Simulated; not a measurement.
# GdB2Rh3: parallel and opposed starts

Wanted: the moments of GdB2Rh3 and the energy of each order that was tried.

Main program and level: unnamed code; PBE with U = 6 eV on Gd f; plane-wave spin-polarised DFT, collinear, PAW, self-consistent single point; PAW set soft_1.

Most raw output is cut from this account.

### 1. Set-up

It takes space group P6/mmm (No. 191, hexagonal). The conventional cell has a = 5.403 Å, b = 5.403 Å, c = 3.112 Å, α = 90.00°, β = 90.00°, γ = 120.00°. Nearest to Gd lie 2 Gd at 3.11 Å and 12 Rh at 3.12 Å and 6 B at 3.12 Å. Nearest to B lie 6 Rh at 2.20 Å and 5 B at 3.11 to 3.12 Å and 3 Gd at 3.12 Å. Nearest to Rh lie 4 B at 2.20 Å and 6 Rh at 2.70 to 3.11 Å and 4 Gd at 3.12 Å. Farther neighbours are not listed.

### 2. Start 1: ferro +

The first start has every moment pointing the same way.

Contents of input.yaml:

```yaml
crystal:
  lattice:
    - [5.403, 0.0, 0.0]
    - [-2.7015, 4.6791352566, 0.0]
    - [0.0, 0.0, 3.112]
  atoms:
    - { symbol: Gd, position: [0.0, 0.0, 0.0], spin: 7.0 }
    - { symbol: B, position: [0.3333333333, 0.6666666667, 0.0] }
    - { symbol: B, position: [0.6666666667, 0.3333333333, 0.0] }
    - { symbol: Rh, position: [0.5, 0.0, 0.5] }
    - { symbol: Rh, position: [0.5, 0.5, 0.5] }
    - { symbol: Rh, position: [0.0, 0.5, 0.5] }
magnetization:
  spin_polarized: true
kpoints:
  mp_grid: { grid: [10, 10, 10] }
hamiltonian:
  xc: pbe
  hubbard:
    sites: [{ species: Gd, l: f, u_eff: 6.0 }]
    projectors: ortho-atomic
  pseudopotentials: { kind: paw, paw: { folder: soft_1 } }
scf:
  occupations: { method: fermi_dirac, width: 0.05 }
  lower_state_search: "off"
checkpoint:
  write: ground.run
  compress: false
  write_wavefunctions: false
  write_every: 100000
output:
  write_density: true
  write_potential: true
  elf: true
  volumetric_format: npy
```

On the command line:

```sh
> dft run input.yaml --threads 8 --pin off --max-ram 15360MiB --backend cpu --events-out ev --progress --plain --runs-dir out
```

It took 10 s on 8 threads of Intel Xeon at 2.70GHz, shared host; peak memory 0.97 GiB; 64 s of CPU time.

Site moment by atom:

| atom | site moment (μB) |
| --- | --- |
| Gd1 | 7.13 |
| B2 | -0.01 |
| B3 | -0.01 |
| Rh4 | -0.03 |
| Rh5 | -0.03 |
| Rh6 | -0.03 |

The run ends ferromagnetic, with moments up to 7.13 μB.

Spin density in the ab plane at fractional z = 0.000, with atoms of Gd and B within 0.2 Å of it.

Ten even steps from '_' (0 e/Å³) to '@' (14 e/Å³), each cell a mean:
```
++..______________________::**
____________________________..
______________________________
______________________________
______________________________
______________________________
______________________________
______________________________
______________________________
______________________________
______________________________
______________________________
----________________________..
@@==______________________..++
```
Columns run along a (5.4 Å), rows up along b (5.4 Å). Atoms in or near the plane, at fractional coordinates: Gd at (0.00, 0.00), B at (0.33, 0.67), B at (0.67, 0.33).

Valence density in the ab plane at fractional z = 0.000, with atoms of Gd and B within 0.2 Å of it. It is the smooth field of the valence electrons, not physical close to the nuclei.

Ten steps, logarithmic in the rise over the least value, from '_' (0 e/Å³) to '@' (15 e/Å³), each cell a mean:
```
@@##==______......____..==##@@
**--..____..::....____..==**##
::______..::::::..____..--====
______::::::--::..________..__
____..::::::--::..____________
__..::--::--::....____________
....::::::::..................
..................::::::::....
______________..::::::--::..__
______________..::::::::::____
..::::..______..::--::::______
++**++::______..::::..______--
%%%%**--______......____..==**
@@%%**::______....______--**@@
```
Columns run along a (5.4 Å), rows up along b (5.4 Å). Atoms in or near the plane, at fractional coordinates: Gd at (0.00, 0.00), B at (0.33, 0.67), B at (0.67, 0.33).

ELF in the ab plane at fractional z = 0.000, with atoms of Gd and B within 0.2 Å of it. It is the smooth field of the valence electrons, not physical close to the nuclei.

Ten even steps from '0' (0.02) to '9' (0.78), each cell a mean:
```
696113343211795
961146665302799
311477776301576
024741276310110
246610375321111
357624763334443
357777533567763
345664336755764
222222357302763
100012475004742
233101476457410
898401477764115
899511355431169
179302333321496
```
Columns run along a (5.4 Å), rows up along b (5.4 Å). Atoms in or near the plane, at fractional coordinates: Gd at (0.00, 0.00), B at (0.33, 0.67), B at (0.67, 0.33).

### 3. Run 2 (antiferro q=(0,1/2,0) +−)

Wavevectors q are in fractions of the reciprocal vectors of the first cell as typed.

Now an order with opposed moments, at the same cutoff and smearing.

This order needs a doubled cell of 12 atoms.

input.yaml, the sections that differ from step 2:

```yaml
crystal:
  lattice:
    - [5.403, 0.0, 0.0]
    - [-5.403, 9.3582705132, 0.0]
    - [0.0, 0.0, 3.112]
  atoms:
    - { symbol: Gd, position: [0.0, 0.0, 0.0], spin: 7.0 }
    - { symbol: Gd, position: [0.0, 0.5, 0.0], spin: -7.0 }
    - { symbol: B, position: [0.3333333333, 0.3333333334, 0.0] }
    - { symbol: B, position: [0.3333333333, 0.8333333333, 0.0] }
    - { symbol: B, position: [0.6666666667, 0.1666666666, 0.0] }
    - { symbol: B, position: [0.6666666667, 0.6666666666, 0.0] }
    - { symbol: Rh, position: [0.5, 0.0, 0.5] }
    - { symbol: Rh, position: [0.5, 0.5, 0.5] }
    - { symbol: Rh, position: [0.5, 0.25, 0.5] }
    - { symbol: Rh, position: [0.5, 0.75, 0.5] }
    - { symbol: Rh, position: [0.0, 0.25, 0.5] }
    - { symbol: Rh, position: [0.0, 0.75, 0.5] }
kpoints:
  mp_grid: { grid: [10, 5, 10] }
# magnetization, hamiltonian, scf, checkpoint: as in step 2
# output: removed
```

It took 44 s on 8 threads; peak memory 3.1 GiB.

Site moment by atom:

| atom | site moment (μB) |
| --- | --- |
| Gd1 | 7.11 |
| Gd2 | -7.11 |
| B3 | 0.00 |
| B4 | 0.00 |
| B5 | 0.00 |
| B6 | 0.00 |
| Rh7 | -0.03 |
| Rh8 | 0.03 |
| Rh9 | 0.00 |
| Rh10 | 0.00 |
| Rh11 | 0.00 |
| Rh12 | 0.00 |

The run ends antiferromagnetic, with moments up to 7.11 μB, 1.22 meV an atom above the first run in free energy.

### 4. Start 3: antiferro q=(0,1/2,1/2) +−

A self-consistent run from these starting moments shows which magnetic state they lead to.

This order needs a doubled cell of 12 atoms.

This run holds the same structure in another cell (c 3.112 → 6.235 Å, α 90.0 → 29.9°, β 90.0 → 115.7°).

input.yaml, the sections that differ from step 3:

```yaml
crystal:
  lattice:
    - [5.403, 0.0, 0.0]
    - [-5.403, 9.3582705132, 0.0]
    - [-2.7015, 4.6791352566, 3.112]
  atoms:
    - { symbol: Gd, position: [0.0, 0.0, 0.0], spin: 7.0 }
    - { symbol: Gd, position: [0.0, 0.5, 0.0], spin: -7.0 }
    - { symbol: B, position: [0.3333333333, 0.3333333334, 0.0] }
    - { symbol: B, position: [0.3333333333, 0.8333333333, 0.0] }
    - { symbol: B, position: [0.6666666667, 0.1666666666, 0.0] }
    - { symbol: B, position: [0.6666666667, 0.6666666666, 0.0] }
    - { symbol: Rh, position: [0.5, 0.75, 0.5] }
    - { symbol: Rh, position: [0.5, 0.25, 0.5] }
    - { symbol: Rh, position: [0.5, 0.0, 0.5] }
    - { symbol: Rh, position: [0.5, 0.5, 0.5] }
    - { symbol: Rh, position: [0.0, 0.0, 0.5] }
    - { symbol: Rh, position: [0.0, 0.5, 0.5] }
# magnetization, kpoints, hamiltonian, scf, checkpoint: as in step 3
```

Wall time 38 s (8 threads); peak memory 2.9 GiB.

Site moment by atom:

| atom | site moment (μB) |
| --- | --- |
| Gd1 | 7.06 |
| Gd2 | -7.06 |
| B3 | 0.00 |
| B4 | 0.00 |
| B5 | 0.00 |
| B6 | 0.00 |
| Rh7 | 0.00 |
| Rh8 | 0.00 |
| Rh9 | 0.00 |
| Rh10 | 0.00 |
| Rh11 | 0.00 |
| Rh12 | 0.00 |

The run ends antiferromagnetic, with moments up to 7.06 μB, 3.17 meV an atom above the first run in free energy.

### 5. Start 4: antiferro q=(0,0,1/2) +−

This order needs a doubled cell of 12 atoms.

This run holds the same structure in another cell (b 10.806 → 5.403 Å, α 29.9 → 90.0°, β 115.7 → 90.0°).

input.yaml, the sections that differ from step 4:

```yaml
crystal:
  lattice:
    - [5.403, 0.0, 0.0]
    - [-2.7015, 4.6791352566, 0.0]
    - [0.0, 0.0, 6.224]
  atoms:
    - { symbol: Gd, position: [0.0, 0.0, 0.0], spin: 7.0 }
    - { symbol: Gd, position: [0.0, 0.0, 0.5], spin: -7.0 }
    - { symbol: B, position: [0.3333333333, 0.6666666667, 0.0] }
    - { symbol: B, position: [0.3333333333, 0.6666666667, 0.5] }
    - { symbol: B, position: [0.6666666667, 0.3333333333, 0.0] }
    - { symbol: B, position: [0.6666666667, 0.3333333333, 0.5] }
    - { symbol: Rh, position: [0.5, 0.0, 0.25] }
    - { symbol: Rh, position: [0.5, 0.0, 0.75] }
    - { symbol: Rh, position: [0.5, 0.5, 0.25] }
    - { symbol: Rh, position: [0.5, 0.5, 0.75] }
    - { symbol: Rh, position: [0.0, 0.5, 0.25] }
    - { symbol: Rh, position: [0.0, 0.5, 0.75] }
kpoints:
  mp_grid: { grid: [10, 10, 5] }
# magnetization, hamiltonian, scf, checkpoint: as in step 4
```

Wall time 16 s (8 threads); peak memory 1.8 GiB.

The run ends antiferromagnetic, with moments up to 7.06 μB, 3.34 meV an atom above the first run in free energy.

### 6. The states side by side

Lowest of the starts tried; no proof of the ground state. Ranking, by row:

| typed order | final state | order kept | energy over the lowest (meV an atom) | energy (meV a magnetic atom) | largest moment (μB) | net moment (μB a cell) | atoms |
| --- | --- | --- | --- | --- | --- | --- | --- |
| ferro + | ferromagnetic | yes | 0 | 0 | 7.134 | 7.16 | 6 |
| antiferro q=(0,1/2,0) +- | antiferromagnetic | yes | 1.218 | 7.306 | 7.114 | 0 | 12 |
| antiferro q=(0,1/2,1/2) +- | antiferromagnetic | yes | 3.167 | 19 | 7.063 | 0 | 12 |
| antiferro q=(0,0,1/2) +- | antiferromagnetic | yes | 3.343 | 20.06 | 7.061 | 0 | 12 |

### 7. Against a Heisenberg model

Couplings from a run on the lowest state (constrained moments), the nearest shells, then any above a tenth of the largest J:

| pair | distance (Å) | mean J (meV) | range within the shell (meV) |
| --- | --- | --- | --- |
| Gd–Gd | 3.11 | 3.66 | 0 |
| Gd–Gd | 5.40 | 0.327 | 0 |
| Gd–Gd | 6.22 | 0.928 | 0 |
| Gd–Gd | 6.24 | 0.215 | 0 |
| Gd–Gd | 8.24 | 0.00972 | 0 |
| Gd–Gd | 9.34 | 0.336 | 0 |
| Gd–Gd | 9.36 | 0.0360 | 0 |
| Gd–Gd | 9.86 | 0.0166 | 0 |

With E = −Σ J e·e over ordered pairs, summed pair by pair out to 10.81 Å, the orders cost (meV a magnetic atom):

| typed order | self-consistent | from the couplings |
| --- | --- | --- |
| ferro + | 0.0 | 0.0 |
| antiferro q=(0,1/2,0) +- | 7.3 | 7.0 |
| antiferro q=(0,1/2,1/2) +- | 19.0 | 21.0 |
| antiferro q=(0,0,1/2) +- | 20.1 | 21.8 |

### 8. Summary of results

```yaml
lowest_state_found: ferromagnetic (typed ferro +)
largest_site_moment_in_that_state: 7.13 μB
net_moment_a_cell_in_that_state: 7.16 μB
next_state: antiferromagnetic, 7.31 meV a magnetic atom higher
```

**Reading.** Of the runs that finished, the ferromagnetic state from the start «ferro +» lies lowest, with moments up to 7.13 μB, 7.3 meV a magnetic atom below the next, an antiferromagnetic state. The moments on Gd change by no more than 2 % between the orders, so they keep their size. The couplings rank the orders as the self-consistent runs do; the largest miss is 1.99 meV, on an order at 19.0 meV.

What this leaves open: Only free energies at a smearing of 0.05 eV are compared; with states at the Fermi level the differences shift at zero width. Only 4 distinct end states were reached, which is no proof of the ground state: further patterns and wavevectors are not in the ranking. The cell is a database entry; whether it is the phase that this substance takes at low temperature was not checked, so the results belong to this structure alone. The program's own search for lower states was off in the run that this rests on. The 4f shell is half filled, so it carries no orbital moment to first order.

[Logs and program files are shortened in this print: banners, set-up blocks, solver, clock and traceback lines can be left out without a mark of their own.]

[Logs are printed without paths, hosts, clocks, repeated set-up lines and the standing remarks that a program may print on its own settings, such as how far it seeks lower states.]

[Hosts, paths, dates, database ids (printed as entryN), source tags and the programs' standing remarks are cut or masked in the printed files.]

[Where a cell is said to come from a database of computed structures, the database is the Materials Project.]
